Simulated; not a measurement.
# Ca_B-H (0) in a 216-atom cell of BN (F-43m)

Aim: the structure, spin and electronic states of Ca_B-H in BN (F-43m) with charge 0. The model is a cell of 216 host atoms with 1 Ca put on a site of the host and 1 H added.

Program: an electronic-structure code. Level of theory: plane-wave PAW DFT, LDA; relaxation and single points of a defect supercell. Results are calculated unless marked as measured.

This is a report of a sequence of runs, with most program output left out.

**1. The starting structure**

The cell holds 217 atoms: 107 B, 108 N, 1 Ca and 1 H. Cell: a = 10.742 Å, b = 10.742 Å, c = 10.742 Å, α = 90.0°, β = 90.0°, γ = 90.0°. It derives from BN (space group F-43m). Nearest the centre at fractional (0.500, 0.500, 0.667): Ca116 at 0.00 Å, N109 at 1.55 Å, N112 at 1.55 Å, N118 at 1.55 Å, N119 at 1.55 Å, B209 at 2.53 Å, B178 at 2.53 Å, B131 at 2.53 Å.

Known beforehand: the electronic dielectric constant, 4.61, and the static one, 6.79, computed on the host (DFPT, PBEsol, on the LDA cell), and a cell off the functional's own equilibrium shifts the ionic part.

The cell's shortest repeat is 10.7 Å.

**2. Geometry, LDA**

Random displacements of about 0.05 Å break the site symmetry at the start, so that the relaxation can reach a distorted minimum if there is one. Forces are taken at the zone centre alone.

File q0.relax_smeared/input.yaml:

```yaml
crystal:
  lattice:
    - [10.7416844, 0.0, 0.0]
    - [0.0, 0.0, -10.7416844]
    - [0.0, 10.7416844, 0.0]
  atoms:
    - { symbol: B, position: [0.0, 0.0, 0.0] }
    - { symbol: B, position: [0.0, 0.16666667, 0.16666667] }
    - { symbol: B, position: [0.16666667, 0.0, 0.16666667] }
    - { symbol: B, position: [0.16666667, 0.16666667, 0.0] }
    - { symbol: "N", position: [0.08333333, 0.08333333, 0.25] }
    - { symbol: "N", position: [0.08333333, 0.25, 0.08333333] }
    - { symbol: "N", position: [0.25, 0.08333333, 0.08333333] }
    - { symbol: "N", position: [0.25, 0.25, 0.25] }
    - { symbol: B, position: [0.0, 0.0, 0.33333333] }
    - { symbol: B, position: [0.0, 0.16666667, 0.5] }
    - { symbol: B, position: [0.16666667, 0.0, 0.5] }
    - { symbol: B, position: [0.16666667, 0.16666667, 0.33333333] }
    - { symbol: "N", position: [0.08333333, 0.08333333, 0.58333333] }
    - { symbol: "N", position: [0.08333333, 0.25, 0.41666667] }
    - { symbol: "N", position: [0.25, 0.08333333, 0.41666667] }
    - { symbol: "N", position: [0.25, 0.25, 0.58333333] }
    - { symbol: B, position: [0.0, 0.0, 0.66666667] }
    - { symbol: B, position: [0.0, 0.16666667, 0.83333333] }
    - { symbol: B, position: [0.16666667, 0.0, 0.83333333] }
    - { symbol: B, position: [0.16666667, 0.16666667, 0.66666667] }
    - { symbol: "N", position: [0.08333333, 0.08333333, 0.91666667] }
    - { symbol: "N", position: [0.08333333, 0.25, 0.75] }
    - { symbol: "N", position: [0.25, 0.08333333, 0.75] }
    - { symbol: "N", position: [0.25, 0.25, 0.91666667] }
    - { symbol: B, position: [0.0, 0.33333333, 0.0] }
    - { symbol: B, position: [0.0, 0.5, 0.16666667] }
    - { symbol: B, position: [0.16666667, 0.33333333, 0.16666667] }
    - { symbol: B, position: [0.16666667, 0.5, 0.0] }
    - { symbol: "N", position: [0.08333333, 0.41666667, 0.25] }
    - { symbol: "N", position: [0.08333333, 0.58333333, 0.08333333] }
    - { symbol: "N", position: [0.25, 0.41666667, 0.08333333] }
    - { symbol: "N", position: [0.25, 0.58333333, 0.25] }
    - { symbol: B, position: [0.0, 0.33333333, 0.33333333] }
    - { symbol: B, position: [0.0, 0.5, 0.5] }
    - { symbol: B, position: [0.16666667, 0.33333333, 0.5] }
    - { symbol: B, position: [0.16666667, 0.5, 0.33333333] }
    - { symbol: "N", position: [0.08333333, 0.41666667, 0.58333333] }
    - { symbol: "N", position: [0.08333333, 0.58333333, 0.41666667] }
    - { symbol: "N", position: [0.25, 0.41666667, 0.41666667] }
    - { symbol: "N", position: [0.25, 0.58333333, 0.58333333] }
    - { symbol: B, position: [0.0, 0.33333333, 0.66666667] }
    - { symbol: B, position: [0.0, 0.5, 0.83333333] }
    - { symbol: B, position: [0.16666667, 0.33333333, 0.83333333] }
    - { symbol: B, position: [0.16666667, 0.5, 0.66666667] }
    - { symbol: "N", position: [0.08333333, 0.41666667, 0.91666667] }
    - { symbol: "N", position: [0.08333333, 0.58333333, 0.75] }
    - { symbol: "N", position: [0.25, 0.41666667, 0.75] }
    - { symbol: "N", position: [0.25, 0.58333333, 0.91666667] }
    - { symbol: B, position: [0.0, 0.66666667, 0.0] }
    - { symbol: B, position: [0.0, 0.83333333, 0.16666667] }
    - { symbol: B, position: [0.16666667, 0.66666667, 0.16666667] }
    - { symbol: B, position: [0.16666667, 0.83333333, 0.0] }
    - { symbol: "N", position: [0.08333333, 0.75, 0.25] }
    - { symbol: "N", position: [0.08333333, 0.91666667, 0.08333333] }
    - { symbol: "N", position: [0.25, 0.75, 0.08333333] }
    - { symbol: "N", position: [0.25, 0.91666667, 0.25] }
    - { symbol: B, position: [0.0, 0.66666667, 0.33333333] }
    - { symbol: B, position: [0.0, 0.83333333, 0.5] }
    - { symbol: B, position: [0.16666667, 0.66666667, 0.5] }
    - { symbol: B, position: [0.16666667, 0.83333333, 0.33333333] }
    - { symbol: "N", position: [0.08333333, 0.75, 0.58333333] }
    - { symbol: "N", position: [0.08333333, 0.91666667, 0.41666667] }
    - { symbol: "N", position: [0.25, 0.75, 0.41666667] }
    - { symbol: "N", position: [0.25, 0.91666667, 0.58333333] }
    - { symbol: B, position: [0.0, 0.66666667, 0.66666667] }
    - { symbol: B, position: [0.0, 0.83333333, 0.83333333] }
    - { symbol: B, position: [0.16666667, 0.66666667, 0.83333333] }
    - { symbol: B, position: [0.16666667, 0.83333333, 0.66666667] }
    - { symbol: "N", position: [0.08333333, 0.75, 0.91666667] }
    - { symbol: "N", position: [0.08333333, 0.91666667, 0.75] }
    - { symbol: "N", position: [0.25, 0.75, 0.75] }
    - { symbol: "N", position: [0.25, 0.91666667, 0.91666667] }
    - { symbol: B, position: [0.33333333, 0.0, 0.0] }
    - { symbol: B, position: [0.33333333, 0.16666667, 0.16666667] }
    - { symbol: B, position: [0.5, 0.0, 0.16666667] }
    - { symbol: B, position: [0.5, 0.16666667, 0.0] }
    - { symbol: "N", position: [0.41666667, 0.08333333, 0.25] }
    - { symbol: "N", position: [0.41666667, 0.25, 0.08333333] }
    - { symbol: "N", position: [0.58333333, 0.08333333, 0.08333333] }
    - { symbol: "N", position: [0.58333333, 0.25, 0.25] }
    - { symbol: B, position: [0.33333333, 0.0, 0.33333333] }
    - { symbol: B, position: [0.33333333, 0.16666667, 0.5] }
    - { symbol: B, position: [0.5, 0.0, 0.5] }
    - { symbol: B, position: [0.5, 0.16666667, 0.33333333] }
    - { symbol: "N", position: [0.41666667, 0.08333333, 0.58333333] }
    - { symbol: "N", position: [0.41666667, 0.25, 0.41666667] }
    - { symbol: "N", position: [0.58333333, 0.08333333, 0.41666667] }
    - { symbol: "N", position: [0.58333333, 0.25, 0.58333333] }
    - { symbol: B, position: [0.33333333, 0.0, 0.66666667] }
    - { symbol: B, position: [0.33333333, 0.16666667, 0.83333333] }
    - { symbol: B, position: [0.5, 0.0, 0.83333333] }
    - { symbol: B, position: [0.5, 0.16666667, 0.66666667] }
    - { symbol: "N", position: [0.41666667, 0.08333333, 0.91666667] }
    - { symbol: "N", position: [0.41666667, 0.25, 0.75] }
    - { symbol: "N", position: [0.58333333, 0.08333333, 0.75] }
    - { symbol: "N", position: [0.58333333, 0.25, 0.91666667] }
    - { symbol: B, position: [0.33333333, 0.33333333, 0.0] }
    - { symbol: B, position: [0.33333333, 0.5, 0.16666667] }
    - { symbol: B, position: [0.5, 0.33333333, 0.16666667] }
    - { symbol: B, position: [0.5, 0.5, 0.0] }
    - { symbol: "N", position: [0.41666667, 0.41666667, 0.25] }
    - { symbol: "N", position: [0.41666667, 0.58333333, 0.08333333] }
    - { symbol: "N", position: [0.58333333, 0.41666667, 0.08333333] }
    - { symbol: "N", position: [0.58333333, 0.58333333, 0.25] }
    - { symbol: B, position: [0.33333333, 0.33333333, 0.33333333] }
    - { symbol: B, position: [0.33333333, 0.5, 0.5] }
    - { symbol: B, position: [0.5, 0.33333333, 0.5] }
    - { symbol: B, position: [0.5, 0.5, 0.33333333] }
    - { symbol: "N", position: [0.41666667, 0.41666667, 0.58333333] }
    - { symbol: "N", position: [0.41666667, 0.58333333, 0.41666667] }
    - { symbol: "N", position: [0.58333333, 0.41666667, 0.41666667] }
    - { symbol: "N", position: [0.58333333, 0.58333333, 0.58333333] }
    - { symbol: B, position: [0.33333333, 0.33333333, 0.66666667] }
    - { symbol: B, position: [0.33333333, 0.5, 0.83333333] }
    - { symbol: B, position: [0.5, 0.33333333, 0.83333333] }
    - { symbol: Ca, position: [0.5, 0.5, 0.66666667] }
    - { symbol: "N", position: [0.41666667, 0.41666667, 0.91666667] }
    - { symbol: "N", position: [0.41666667, 0.58333333, 0.75] }
    - { symbol: "N", position: [0.58333333, 0.41666667, 0.75] }
    - { symbol: "N", position: [0.58333333, 0.58333333, 0.91666667] }
    - { symbol: B, position: [0.33333333, 0.66666667, 0.0] }
    - { symbol: B, position: [0.33333333, 0.83333333, 0.16666667] }
    - { symbol: B, position: [0.5, 0.66666667, 0.16666667] }
    - { symbol: B, position: [0.5, 0.83333333, 0.0] }
    - { symbol: "N", position: [0.41666667, 0.75, 0.25] }
    - { symbol: "N", position: [0.41666667, 0.91666667, 0.08333333] }
    - { symbol: "N", position: [0.58333333, 0.75, 0.08333333] }
    - { symbol: "N", position: [0.58333333, 0.91666667, 0.25] }
    - { symbol: B, position: [0.33333333, 0.66666667, 0.33333333] }
    - { symbol: B, position: [0.33333333, 0.83333333, 0.5] }
    - { symbol: B, position: [0.5, 0.66666667, 0.5] }
    - { symbol: B, position: [0.5, 0.83333333, 0.33333333] }
    - { symbol: "N", position: [0.41666667, 0.75, 0.58333333] }
    - { symbol: "N", position: [0.41666667, 0.91666667, 0.41666667] }
    - { symbol: "N", position: [0.58333333, 0.75, 0.41666667] }
    - { symbol: "N", position: [0.58333333, 0.91666667, 0.58333333] }
    - { symbol: B, position: [0.33333333, 0.66666667, 0.66666667] }
    - { symbol: B, position: [0.33333333, 0.83333333, 0.83333333] }
    - { symbol: B, position: [0.5, 0.66666667, 0.83333333] }
    - { symbol: B, position: [0.5, 0.83333333, 0.66666667] }
    - { symbol: "N", position: [0.41666667, 0.75, 0.91666667] }
    - { symbol: "N", position: [0.41666667, 0.91666667, 0.75] }
    - { symbol: "N", position: [0.58333333, 0.75, 0.75] }
    - { symbol: "N", position: [0.58333333, 0.91666667, 0.91666667] }
    - { symbol: B, position: [0.66666667, 0.0, 0.0] }
    - { symbol: B, position: [0.66666667, 0.16666667, 0.16666667] }
    - { symbol: B, position: [0.83333333, 0.0, 0.16666667] }
    - { symbol: B, position: [0.83333333, 0.16666667, 0.0] }
    - { symbol: "N", position: [0.75, 0.08333333, 0.25] }
    - { symbol: "N", position: [0.75, 0.25, 0.08333333] }
    - { symbol: "N", position: [0.91666667, 0.08333333, 0.08333333] }
    - { symbol: "N", position: [0.91666667, 0.25, 0.25] }
    - { symbol: B, position: [0.66666667, 0.0, 0.33333333] }
    - { symbol: B, position: [0.66666667, 0.16666667, 0.5] }
    - { symbol: B, position: [0.83333333, 0.0, 0.5] }
    - { symbol: B, position: [0.83333333, 0.16666667, 0.33333333] }
    - { symbol: "N", position: [0.75, 0.08333333, 0.58333333] }
    - { symbol: "N", position: [0.75, 0.25, 0.41666667] }
    - { symbol: "N", position: [0.91666667, 0.08333333, 0.41666667] }
    - { symbol: "N", position: [0.91666667, 0.25, 0.58333333] }
    - { symbol: B, position: [0.66666667, 0.0, 0.66666667] }
    - { symbol: B, position: [0.66666667, 0.16666667, 0.83333333] }
    - { symbol: B, position: [0.83333333, 0.0, 0.83333333] }
    - { symbol: B, position: [0.83333333, 0.16666667, 0.66666667] }
    - { symbol: "N", position: [0.75, 0.08333333, 0.91666667] }
    - { symbol: "N", position: [0.75, 0.25, 0.75] }
    - { symbol: "N", position: [0.91666667, 0.08333333, 0.75] }
    - { symbol: "N", position: [0.91666667, 0.25, 0.91666667] }
    - { symbol: B, position: [0.66666667, 0.33333333, 0.0] }
    - { symbol: B, position: [0.66666667, 0.5, 0.16666667] }
    - { symbol: B, position: [0.83333333, 0.33333333, 0.16666667] }
    - { symbol: B, position: [0.83333333, 0.5, 0.0] }
    - { symbol: "N", position: [0.75, 0.41666667, 0.25] }
    - { symbol: "N", position: [0.75, 0.58333333, 0.08333333] }
    - { symbol: "N", position: [0.91666667, 0.41666667, 0.08333333] }
    - { symbol: "N", position: [0.91666667, 0.58333333, 0.25] }
    - { symbol: B, position: [0.66666667, 0.33333333, 0.33333333] }
    - { symbol: B, position: [0.66666667, 0.5, 0.5] }
    - { symbol: B, position: [0.83333333, 0.33333333, 0.5] }
    - { symbol: B, position: [0.83333333, 0.5, 0.33333333] }
    - { symbol: "N", position: [0.75, 0.41666667, 0.58333333] }
    - { symbol: "N", position: [0.75, 0.58333333, 0.41666667] }
    - { symbol: "N", position: [0.91666667, 0.41666667, 0.41666667] }
    - { symbol: "N", position: [0.91666667, 0.58333333, 0.58333333] }
    - { symbol: B, position: [0.66666667, 0.33333333, 0.66666667] }
    - { symbol: B, position: [0.66666667, 0.5, 0.83333333] }
    - { symbol: B, position: [0.83333333, 0.33333333, 0.83333333] }
    - { symbol: B, position: [0.83333333, 0.5, 0.66666667] }
    - { symbol: "N", position: [0.75, 0.41666667, 0.91666667] }
    - { symbol: "N", position: [0.75, 0.58333333, 0.75] }
    - { symbol: "N", position: [0.91666667, 0.41666667, 0.75] }
    - { symbol: "N", position: [0.91666667, 0.58333333, 0.91666667] }
    - { symbol: B, position: [0.66666667, 0.66666667, 0.0] }
    - { symbol: B, position: [0.66666667, 0.83333333, 0.16666667] }
    - { symbol: B, position: [0.83333333, 0.66666667, 0.16666667] }
    - { symbol: B, position: [0.83333333, 0.83333333, 0.0] }
    - { symbol: "N", position: [0.75, 0.75, 0.25] }
    - { symbol: "N", position: [0.75, 0.91666667, 0.08333333] }
    - { symbol: "N", position: [0.91666667, 0.75, 0.08333333] }
    - { symbol: "N", position: [0.91666667, 0.91666667, 0.25] }
    - { symbol: B, position: [0.66666667, 0.66666667, 0.33333333] }
    - { symbol: B, position: [0.66666667, 0.83333333, 0.5] }
    - { symbol: B, position: [0.83333333, 0.66666667, 0.5] }
    - { symbol: B, position: [0.83333333, 0.83333333, 0.33333333] }
    - { symbol: "N", position: [0.75, 0.75, 0.58333333] }
    - { symbol: "N", position: [0.75, 0.91666667, 0.41666667] }
    - { symbol: "N", position: [0.91666667, 0.75, 0.41666667] }
    - { symbol: "N", position: [0.91666667, 0.91666667, 0.58333333] }
    - { symbol: B, position: [0.66666667, 0.66666667, 0.66666667] }
    - { symbol: B, position: [0.66666667, 0.83333333, 0.83333333] }
    - { symbol: B, position: [0.83333333, 0.66666667, 0.83333333] }
    - { symbol: B, position: [0.83333333, 0.83333333, 0.66666667] }
    - { symbol: "N", position: [0.75, 0.75, 0.91666667] }
    - { symbol: "N", position: [0.75, 0.91666667, 0.75] }
    - { symbol: "N", position: [0.91666667, 0.75, 0.75] }
    - { symbol: "N", position: [0.91666667, 0.91666667, 0.91666667] }
    - { symbol: H, position: [0.361693, 0.361693, 0.52836] }
  host:
    repeats: [3, 3, 3]
    atoms:
      - { symbol: B, position: [0.0, 0.0, 0.0] }
      - { symbol: B, position: [0.0, 0.5, 0.5] }
      # ... 6 more atoms of the perfect host
basis:
  ecutwfc: 420
  xc_grid: 2
hamiltonian:
  xc: lda
kpoints:
  mp_grid: { grid: [1, 1, 1] }
scf:
  occupations: { method: fermi_dirac, width: 0.01 }
  max_iter: 80
output:
  forces: true
  charged_corrections:
    epsilon: 4.61
    static_epsilon: 6.79
    defect_position: [0.5, 0.5, 0.666667]
relax:
  f_tol: 0.01
  max_steps: 80
  random_displacement: { amplitude: 0.05, seed: 5081 }
checkpoint:
  write: "../q0.relax_smeared.run"
  compress: false
  write_wavefunctions: true
  write_every: 100000
```

Started as:

```sh
$ dft run input.yaml --threads 8 --pin off --max-ram 14131MiB --backend cpu --events-out ev --progress --plain --runs-dir out
```

The job ended after 75 s (8 threads of Arm Neoverse V2, shared host; peak memory 2.5 GiB; 9 min of CPU time).

Step by step:

```csv
step,energy less that of the first step (eV),largest force component (eV/Å)
1,0.0000,17.7434
2,-20.8806,9.6211
3,-28.2723,4.5269
4,-29.6296,0.5791
5,-29.6701,0.0934
6,-29.6718,0.0279
7,-29.6719,0.0025
```

The atoms that moved most (Å, from the sites as typed, ahead of the random displacement, the mean shift of all atoms taken out):

```csv
atom,dx,dy,dz,length
N109,-0.299,-0.299,0.299,0.518
H217,-0.279,-0.279,0.279,0.483
N118,-0.192,0.213,-0.213,0.358
N119,0.213,0.213,0.192,0.358
N112,0.213,-0.192,-0.213,0.358
Ca116,-0.072,-0.072,0.072,0.125
B106,-0.078,-0.078,-0.034,0.116
B107,0.034,-0.078,0.078,0.116
```

The largest force component ends at 0.0025 eV/Å, within the tolerance of 0.01 eV/Å. The energy fell by 29.67 eV, counted from the randomly displaced start.

Neighbours of the ideal centre at the end:

```csv
atom,distance (Å)
Ca116,0.126
N119,1.906
N112,1.907
N118,1.910
N109,2.069
B185,2.592
B178,2.593
B115,2.593
B131,2.595
B114,2.596
B186,2.596
B137,2.597
B209,2.597
B139,2.598
B107,2.642
B113,2.643
```

Neighbours of the added atoms: H217: N109 0.99, N39 1.66, N86 1.66 Å.

(Part 1 of 3 ends here.)

[Logs are printed without paths, hosts, clocks, repeated set-up lines and the standing remarks that a program may print on its own settings, such as how far it seeks lower states.]

[Hosts, paths, dates, database ids (printed as entryN), source tags and the programs' standing remarks are cut or masked in the printed files.]

[A defect's name tells the site on which it was built; relaxed atoms can leave that site.]

[For some hosts the program warned that the k-mesh of the response run may be too coarse for force constants and the static dielectric constant; such warnings are not shown here.]
